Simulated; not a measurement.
**Magnetic state of CuPd (Skaergaardite) from several starts**

Wanted: the moments of CuPd (Skaergaardite) and the energy of each order that was tried.

Program: an electronic-structure code. Level of theory: PBEsol; plane-wave spin-polarised DFT, collinear, default PAW files, self-consistent single point. Results are calculated unless marked as measured.

The database entry behind the starting cell differs from later determinations by our own check (about 0.35 % long), so it need not match the best structure at ambient conditions.

## Step 1: The structure

The structure is cubic, space group Pm-3m (No. 221). Conventional cell: a = 2.988 Å, b = 2.988 Å, c = 2.988 Å, α = 90.00°, β = 90.00°, γ = 90.00°. Cu has 8 Pd at 2.59 Å nearest. Pd has 8 Cu at 2.59 Å nearest. Farther neighbours are not listed.

Structure file:

```cif
data_structure
_symmetry_space_group_name_H-M 'Pm-3m'
_symmetry_Int_Tables_number 221
_cell_length_a 2.9880
_cell_length_b 2.9880
_cell_length_c 2.9880
_cell_angle_alpha 90.000
_cell_angle_beta 90.000
_cell_angle_gamma 90.000
_cell_volume 26.68
loop_
_atom_site_label
_atom_site_type_symbol
_atom_site_symmetry_multiplicity
_atom_site_Wyckoff_symbol
_atom_site_fract_x
_atom_site_fract_y
_atom_site_fract_z
_atom_site_occupancy
Cu1 Cu 1 a 0.00000 0.00000 0.00000 1
Pd1 Pd 1 b 0.50000 0.50000 0.50000 1
```

## Step 2: Run 1 (ferro ++)

The first start has every moment pointing the same way.

File input.yaml:

```yaml
crystal:
  lattice:
    - [2.988, 0.0, 0.0]
    - [0.0, 2.988, 0.0]
    - [0.0, 0.0, 2.988]
  atoms:
    - { symbol: Cu, position: [0.0, 0.0, 0.0], spin: 0.5 }
    - { symbol: Pd, position: [0.5, 0.5, 0.5], spin: 0.6 }
magnetization:
  spin_polarized: true
kpoints:
  mp_grid: { grid: [12, 12, 12] }
hamiltonian:
  xc: pbesol
scf:
  occupations: { method: fermi_dirac, width: 0.1 }
checkpoint:
  write: ground.run
  compress: false
  write_wavefunctions: false
  write_every: 100000
```

Command:

```
> dft run input.yaml --threads 4 --pin off --max-ram 8192MiB --backend cpu --events-out ev --progress --plain --runs-dir out
```

Numbers of over 12 decimals in the logs are rounded to 6 here.

The program printed:

```text
Engine: dft, aarch64-unknown-linux-gnu
Pseudopotentials: kind: paw
Pseudopotential: Cu, paw, valence charge 19, recommended cutoff 420 eV (normal), Cu.paw
Pseudopotential: Pd, paw, valence charge 18, recommended cutoff 420 eV (normal), Pd.paw
Functional definition: PBEsol
  exchange = pbesol_x
  correlation = pbesol_c
Crystal: 2 atoms, lattice volume = 26.677 Å³
Basis set: ecut = 420 eV, 485 PW (Γ)
Bands: 24, of which v1, the nominal top of the filled ones, is band 19 counted from 1 (18 counted from 0)
Symmetry: 48 space group operations
Space group: Pm-3m (ITA 221), of the structure as read, at distance tolerance 3.0e-5 Å
Magnetic group: BNS 221.92 (UNI 1594), of the structure as read, at distance tolerance 3.0e-5 Å
k-points: 84 of 1728
Non-local potential: Cu, projectors of the file, l = 0: 3, l = 1: 2, l = 2: 3, l = 3: 1
Non-local potential: Pd, projectors of the file, l = 0: 2, l = 1: 2, l = 2: 2, l = 3: 1
PAW form: soft (Blöchl's): semilocal exchange-correlation on the pseudo side does not see the compensation charge
PAW frozen core: Cu, regenerated for the run's functional, and the local potential with it (the file was generated under x = pbe(κ = 0.804, μ = 0.219515), c = pbe(β = 0.066725))
PAW frozen core: Pd, regenerated for the run's functional, and the local potential with it (the file was generated under x = pbe(κ = 0.804, μ = 0.219515), c = pbe(β = 0.066725))
PAW one-centre angular grid: Cu, 590 points (default); XC on 64 Gauss nodes
PAW one-centre angular grid: Pd, 590 points (default); XC on 64 Gauss nodes
Initial density: superposition of atomic densities (chi_scale 0.1, normalization cell)
Starting moments: Σ|m| = 1.1 μB on 2 of 2 sites
Initial wavefunctions: pseudopotential atomic-orbital guess
Functional: x = pbesol(κ = 0.804, μ = 0.123457), c = pbesol(β = 0.046)
SCF iter   1: F=—  HF=-13497.834688 eV  |F-HF|=—  |Δ(HF+E_count)|=         —  Δρ=1.30e-1 (↑1.30e-1 ↓7.31e-2)  dr2=9.84e0  dr2_m=3.32e-1  M=0.379 μB ∫|m|=0.430 μB  β_m=0.30  ethr=3.10e-3  ⟨swp⟩=5.2  Hψ=15379  notcnv=0
preconditioner: auto → none  [metal: Δε(μ)=0.034 eV  Ē_g=11.226 eV  σ=0.100 eV  W_gap=0.09  n_scr=6 (ndim 8)  ℏωp=32.9 eV  f_vac=0.000  D(μ)=2.01/eV (n_scr^D=26)  sad-step TF]
SCF iter   2: F=—  HF=-13496.193433 eV  |F-HF|=—  |Δ(HF+E_count)|=    1.64e0  Δρ=7.14e-2 (↑7.14e-2 ↓3.39e-2)  dr2=2.54e0  dr2_m=2.25e-1  M=0.282 μB ∫|m|=0.338 μB  β_m=0.30  ethr=3.10e-3  ⟨swp⟩=2.2  Hψ=8066  notcnv=0  defer=95
SCF iter   3: F=—  HF=-13495.737302 eV  |F-HF|=—  |Δ(HF+E_count)|=   4.56e-1  Δρ=4.68e-2 (↑4.68e-2 ↓3.41e-2)  dr2=8.99e-1  dr2_m=1.46e-1  M=0.172 μB ∫|m|=0.232 μB  β_m=0.30  ethr=3.10e-3  ⟨swp⟩=2.0  Hψ=6864  notcnv=0  defer=104
SCF iter   4: F=—  HF=-13495.657990 eV  |F-HF|=—  |Δ(HF+E_count)|=   7.93e-2  Δρ=2.57e-2 (↑2.57e-2 ↓2.21e-2)  dr2=9.46e-2  dr2_m=1.02e-1  M=0.137 μB ∫|m|=0.189 μB  β_m=0.30  ethr=2.43e-3  ⟨swp⟩=2.0  Hψ=5621  notcnv=0  defer=112
SCF iter   5: F=—  HF=-13495.637373 eV  |F-HF|=—  |Δ(HF+E_count)|=   2.06e-2  Δρ=1.83e-2 (↑1.58e-2 ↓1.83e-2)  dr2=2.13e-2  dr2_m=6.70e-2  M=0.110 μB ∫|m|=0.156 μB  β_m=0.30  ethr=2.56e-4  ⟨swp⟩=2.0  Hψ=7497  notcnv=0  defer=117
SCF iter   6: F=—  HF=-13495.642691 eV  |F-HF|=—  |Δ(HF+E_count)|=   5.32e-3  Δρ=1.63e-2 (↑1.04e-2 ↓1.63e-2)  dr2=1.08e-2  dr2_m=4.19e-2  M=0.088 μB ∫|m|=0.127 μB  β_m=0.30  ethr=5.76e-5  ⟨swp⟩=1.6  Hψ=4823  notcnv=0  defer=117
SCF iter   7: F=—  HF=-13495.648027 eV  |F-HF|=—  |Δ(HF+E_count)|=   5.34e-3  Δρ=1.11e-2 (↑9.52e-3 ↓1.11e-2)  dr2=6.45e-4  dr2_m=2.59e-2  M=0.072 μB ∫|m|=0.105 μB  β_m=0.30  ethr=2.91e-5  ⟨swp⟩=1.0  Hψ=4051  notcnv=0  defer=117
Mixer restart at iter 7: flushing history
spin-set hold released at iteration 7 (site moments contracting): the magnetisation degrees of freedom join the quasi-Newton model from the next iteration; the mixer history was flushed
SCF iter   8: F=—  HF=-13495.650150 eV  |F-HF|=—  |Δ(HF+E_count)|=   2.12e-3  Δρ=8.17e-3 (↑8.17e-3 ↓8.17e-3)  dr2=2.28e-4  dr2_m=1.63e-2  M=0.059 μB ∫|m|=0.087 μB  β_m=0.65  ethr=1.74e-6  ⟨swp⟩=2.1  Hψ=5173  notcnv=0  defer=117
SCF iter   9: F=—  HF=-13495.680333 eV  |F-HF|=—  |Δ(HF+E_count)|=   3.02e-2  Δρ=1.61e-2 (↑1.33e-2 ↓1.61e-2)  dr2=1.90e-1  dr2_m=9.66e-4  M=0.013 μB ∫|m|=0.024 μB  β_m=0.31  ethr=6.17e-7  ⟨swp⟩=3.0  Hψ=9502  notcnv=0  defer=117  recentre
SCF iter  10: F=—  HF=-13495.653576 eV  |F-HF|=—  |Δ(HF+E_count)|=   2.68e-2  Δρ=2.19e-3 (↑2.19e-3 ↓2.12e-3)  dr2=3.83e-5  dr2_m=1.13e-3  M=0.016 μB ∫|m|=0.028 μB  β_m=0.53  ethr=6.17e-7  ⟨swp⟩=3.0  Hψ=10007  notcnv=0  defer=122
SCF iter  11: F=—  HF=-13495.653857 eV  |F-HF|=—  |Δ(HF+E_count)|=   2.81e-4  Δρ=4.95e-4 (↑4.95e-4 ↓2.14e-4)  dr2=4.67e-5  dr2_m=1.64e-5  M=0.001 μB ∫|m|=0.005 μB  β_m=0.74  ethr=1.04e-7  ⟨swp⟩=2.1  Hψ=6652  notcnv=0  defer=122
SCF iter  12: F=—  HF=-13495.653903 eV  |F-HF|=—  |Δ(HF+E_count)|=   4.65e-5  Δρ=3.42e-4 (↑3.31e-4 ↓3.42e-4)  dr2=1.19e-4  dr2_m=1.40e-6  M=0.000 μB ∫|m|=0.001 μB  β_m=0.55  ethr=1.04e-7  ⟨swp⟩=2.0  Hψ=6819  notcnv=0  defer=122
SCF iter  13: F=—  HF=-13495.653876 eV  |F-HF|=—  |Δ(HF+E_count)|=   2.71e-5  Δρ=3.67e-5 (↑3.67e-5 ↓2.18e-5)  dr2=8.79e-8  dr2_m=1.96e-7  M=-0.000 μB ∫|m|=0.000 μB  β_m=0.77  ethr=2.70e-10  ⟨swp⟩=2.1  Hψ=13679  notcnv=0
SCF iter  14: F=—  HF=-13495.653876 eV  |F-HF|=—  |Δ(HF+E_count)|=   9.04e-8  Δρ=1.06e-5 (↑5.71e-6 ↓1.06e-5)  dr2=3.26e-8  dr2_m=6.23e-9  M=-0.000 μB ∫|m|=0.000 μB  β_m=0.89  ethr=2.38e-10  ⟨swp⟩=2.0  Hψ=7572  notcnv=0
SCF iter  15: F=-13495.653876 eV  HF=-13495.653876 eV  |F-HF|=1.64e-11  |Δ(HF+E_count)|=   6.28e-9  Δρ=4.74e-7 (↑4.74e-7 ↓2.54e-7)  dr2=2.30e-11  dr2_m=1.79e-11  M=-0.000 μB ∫|m|=0.000 μB  ethr=8.80e-11  ⟨swp⟩=2.1  Hψ=7841  notcnv=0
SCF 1 converged in 15 iterations: F = -13495.653876 eV  dr2 = 2.30e-11
  greatest PAW one-centre occupation: 1.000 electrons in one spin orbital (limit 2), on the Cu atom at site 0 (counted from 0), in its partial waves of l = 0
WARN: the starting moments were not kept: the SCF closed with an absolute magnetisation of 2.9e-6 μB, where they sum to 1.1 μB in size (2 sites). That is at most 0.1 of that sum. Measured as dr2_m measures the in/out step, that magnetisation stands 1.5e-12 eV from none, at or under the dr2_threshold of 1.0e-7 eV: it is no larger than a step whose dr2_m would equal this threshold. The system may hold no moment; this S [...]
SCF converged after 15 iterations
Magnetization: -0.0000 μB (18.5000 up, 18.5000 down)
Absolute magnetization: 0.0000 μB (∫|ρ↑−ρ↓|, with the PAW one-centre terms)
Spin contamination: 0.0000 ħ² per cell (⟨S²⟩ above its minimum at these occupations)
Per-site moments (μB) at R_I (Å): [(-4.5303700361469114e-7, 1.067420), (3.0294050176599053e-7, 1.067420)]
Free energy (F): -13495.653876 eV
Harris-Foulkes:  -13495.653876 eV  (|F-HF|=1.64e-11)
Internal energy: -13495.606254 eV  (E = F + TS)
E sigma→0 (E₀):  -13495.630065 eV
Entropy (-TS):   -0.047623 eV (-23.811 meV/atom)
Fermi energy:    17.849303 eV
--- Per-component energies (eV) ---
  E_band       = -490.952944
  E_kinetic    = 813.926487
  E_local      = -5887.760611  (includes V_loc(G=0)·N_el)
  E_nonlocal   = 612.622904
  E_hartree    = 2539.073848
  E_xc         = -256.465643
  E_vxc        = -326.242487  (∫ρ·V_xc dr)
  E_paw        = -5312.665105  (= ΣΔE_a)
  E_vpaw       = -781.647494  (= ΣTr[D̂ρ^β])
  E_aug_tail   = 0.000425  (compensation charges beyond the density's cutoff)
  E_ewald      = -6004.847285
  E_core_change = 0.508726  (= ΣΔE_core)
  E_smearing   = -0.047623  (= −TS)
  E_closure    = 0.000000  (closes the sum)
  Σ components = -13495.653876   (vs F -13495.653876, Δ=0.00e0)
```

The job ended after 1.8 s (4 threads of Arm Neoverse V2, shared host; peak memory 0.35 GiB).

The column dr2 measures how far the density is from self-consistency, as an energy; F and HF (Harris–Foulkes) agree once it is small.

The site moment vanishes on all atoms.

The run ends non-magnetic by the rule used here (no moment over 0.15 μB; the largest is 0.000).

## Step 3: Run 2 (ferri +−)

Opposed moments come next; the k mesh has the same density, so that energies compare.

Edit input.yaml of step 2 so:

```diff
@@ -7,3 +7,3 @@
     - { symbol: Cu, position: [0.0, 0.0, 0.0], spin: 0.5 }
-    - { symbol: Pd, position: [0.5, 0.5, 0.5], spin: 0.6 }
+    - { symbol: Pd, position: [0.5, 0.5, 0.5], spin: -0.6 }
 magnetization:
```

The program printed:

```text
[...]
Crystal: 2 atoms, lattice volume = 26.677 Å³
Basis set: ecut = 420 eV, 485 PW (Γ)
Bands: 24, of which v1, the nominal top of the filled ones, is band 19 counted from 1 (18 counted from 0)
[... 1 set-up line as in the run before ...]
[...]
k-points: 84 of 1728
[...]
Starting moments: Σ|m| = 1.1 μB on 2 of 2 sites
[...]
SCF iter   1: F=—  HF=-13497.820495 eV  |F-HF|=—  |Δ(HF+E_count)|=         —  Δρ=1.14e-1 (↑1.14e-1 ↓1.02e-1)  dr2=9.83e0  dr2_m=4.92e-1  M=-0.133 μB ∫|m|=0.294 μB  β_m=0.30  ethr=3.10e-3  ⟨swp⟩=5.2  Hψ=15656  notcnv=0
[...]
SCF iter  16: F=-13495.653876 eV  HF=-13495.653876 eV  |F-HF|=7.28e-12  |Δ(HF+E_count)|=  6.55e-11  Δρ=2.60e-7 (↑2.60e-7 ↓1.13e-7)  dr2=1.26e-11  dr2_m=5.58e-12  M=0.000 μB ∫|m|=0.000 μB  ethr=1.00e-12  ⟨swp⟩=2.1  Hψ=7858  notcnv=0
SCF 1 converged in 16 iterations: F = -13495.653876 eV  dr2 = 1.26e-11
[...]
SCF converged after 16 iterations
Magnetization: 0.0000 μB (18.5000 up, 18.5000 down)
Absolute magnetization: 0.0000 μB (∫|ρ↑−ρ↓|, with the PAW one-centre terms)
[...]
Per-site moments (μB) at R_I (Å): [(4.105612433707351e-7, 1.067420), (1.1017616571663693e-6, 1.067420)]
Free energy (F): -13495.653876 eV
[...]
Internal energy: -13495.606254 eV  (E = F + TS)
E sigma→0 (E₀):  -13495.630065 eV
Entropy (-TS):   -0.047623 eV (-23.811 meV/atom)
Fermi energy:    17.849302 eV
[...]
```

Wall time 2.1 s (4 threads); peak memory 0.35 GiB; 6.8 s of CPU time.

The site moment vanishes on all atoms.

The run ends non-magnetic by the rule used here (no moment over 0.15 μB; the largest is 0.000).

## Step 4: Order 3, typed as antiferro q=(0,1/2,1/2) +−+−

Wavevectors q are in fractions of the reciprocal vectors of the first cell as typed.

The cell is doubled to 4 atoms to hold this order.

input.yaml, the sections that differ from step 3:

```yaml
crystal:
  lattice:
    - [2.988, 0.0, 0.0]
    - [0.0, 5.976, 0.0]
    - [0.0, 2.988, 2.988]
  atoms:
    - { symbol: Cu, position: [0.0, 0.0, 0.0], spin: 0.5 }
    - { symbol: Cu, position: [0.0, 0.5, 0.0], spin: -0.5 }
    - { symbol: Pd, position: [0.5, 0.0, 0.5], spin: 0.6 }
    - { symbol: Pd, position: [0.5, 0.5, 0.5], spin: -0.6 }
kpoints:
  mp_grid: { grid: [12, 6, 12] }
# magnetization, hamiltonian, scf, checkpoint: as in step 3
```

The program printed:

```text
[...]
Crystal: 4 atoms, lattice volume = 53.355 Å³
Basis set: ecut = 420 eV, 1021 PW (Γ)
Bands: 46, of which v1, the nominal top of the filled ones, is band 37 counted from 1 (36 counted from 0)
Symmetry: 8 space group operations
[...]
k-points: 175 of 864
[...]
Starting moments: Σ|m| = 2.2 μB on 4 of 4 sites
[...]
Per-site moments (μB) at R_I (Å): [(-1.574248533828825e-8, 1.067420), (1.574248533828825e-8, 1.067420), (-7.428271181913167e-7, 1.067420), (7.428271181913167e-7, 1.067420)]
Free energy (F): -26991.307754 eV
[...]
Internal energy: -26991.212509 eV  (E = F + TS)
E sigma→0 (E₀):  -26991.260132 eV
Entropy (-TS):   -0.095245 eV (-23.811 meV/atom)
Fermi energy:    17.849302 eV
[...]
[key lines of the parts left out:]
SCF converged after 16 iterations
Magnetization: 0.0000 μB (37.0000 up, 37.0000 down)
```

Wall time 7.2 s (4 threads); peak memory 0.73 GiB.

The site moment vanishes on all atoms.

The run ends non-magnetic by the rule used here (no moment over 0.15 μB; the largest is 0.000).

## Step 5: Start 4: antiferro q=(1/2,1/2,1/2) +−+−

A self-consistent run from these starting moments shows which magnetic state they lead to.

This order needs a doubled cell of 4 atoms.

This run holds the same structure in another cell (a 2.988 → 5.976 Å, b 5.976 → 4.226 Å, α 45.0 → 60.0°, β 90.0 → 45.0°, γ 90.0 → 45.0°).

input.yaml, the sections that differ from step 4:

```yaml
crystal:
  lattice:
    - [5.976, 0.0, 0.0]
    - [2.988, 2.988, 0.0]
    - [2.988, 0.0, 2.988]
  atoms:
    - { symbol: Cu, position: [0.0, 0.0, 0.0], spin: 0.5 }
    - { symbol: Cu, position: [0.5, 0.0, 0.0], spin: -0.5 }
    - { symbol: Pd, position: [0.75, 0.5, 0.5], spin: 0.6 }
    - { symbol: Pd, position: [0.25, 0.5, 0.5], spin: -0.6 }
kpoints:
  mp_grid: { grid: [6, 12, 12] }
# magnetization, hamiltonian, scf, checkpoint: as in step 4
```

The program printed:

```text
[...]
Crystal: 4 atoms, lattice volume = 53.355 Å³
Basis set: ecut = 420 eV, 1037 PW (Γ)
Bands: 46, of which v1, the nominal top of the filled ones, is band 37 counted from 1 (36 counted from 0)
Symmetry: 24 space group operations
[...]
k-points: 44 of 864 (time reversal used)
[...]
Starting moments: Σ|m| = 2.2 μB on 4 of 4 sites
[...]
Per-site moments (μB) at R_I (Å): [(-4.119489112828414e-9, 1.067420), (4.119489112828455e-9, 1.067420), (-2.6043956995854006e-7, 1.067420), (2.6043956995854006e-7, 1.067420)]
Free energy (F): -26991.307755 eV
[...]
Internal energy: -26991.212510 eV  (E = F + TS)
E sigma→0 (E₀):  -26991.260133 eV
Entropy (-TS):   -0.095245 eV (-23.811 meV/atom)
Fermi energy:    17.849302 eV
[...]
[key lines of the parts left out:]
SCF converged after 16 iterations
Magnetization: 0.0000 μB (37.0000 up, 37.0000 down)
```

It took 3.6 s on 4 threads; peak memory 0.42 GiB; 13 s of CPU time.

The run ends non-magnetic by the rule used here (no moment over 0.15 μB; the largest is 0.000).

## Step 6: What came out

- lowest state found: non-magnetic
- starts that kept a moment: 0 of 4

In words: None of the 4 starts keeps a moment, so these runs find no magnetism at this level; orders in larger cells may still exist. The runs' energies spread over under 0.001 meV an atom.

**Limits.** Only free energies at a smearing of 0.1 eV are compared; with states at the Fermi level the differences shift at zero width. Only 1 distinct end states were reached, which is no proof of the ground state: further patterns and wavevectors are not in the ranking. The cell is a database entry; whether it is the phase that this substance takes at low temperature was not checked, so the results belong to this structure alone.

[Logs and program files are shortened in this print: banners, set-up blocks, solver, clock and traceback lines can be left out without a mark of their own.]

[Logs are printed without paths, hosts, clocks, repeated set-up lines and the standing remarks that a program may print on its own settings, such as how far it seeks lower states.]

[Hosts, paths, dates, database ids (printed as entryN), source tags and the programs' standing remarks are cut or masked in the printed files.]

[Where a cell is said to come from a database of computed structures, the database is the Materials Project.]
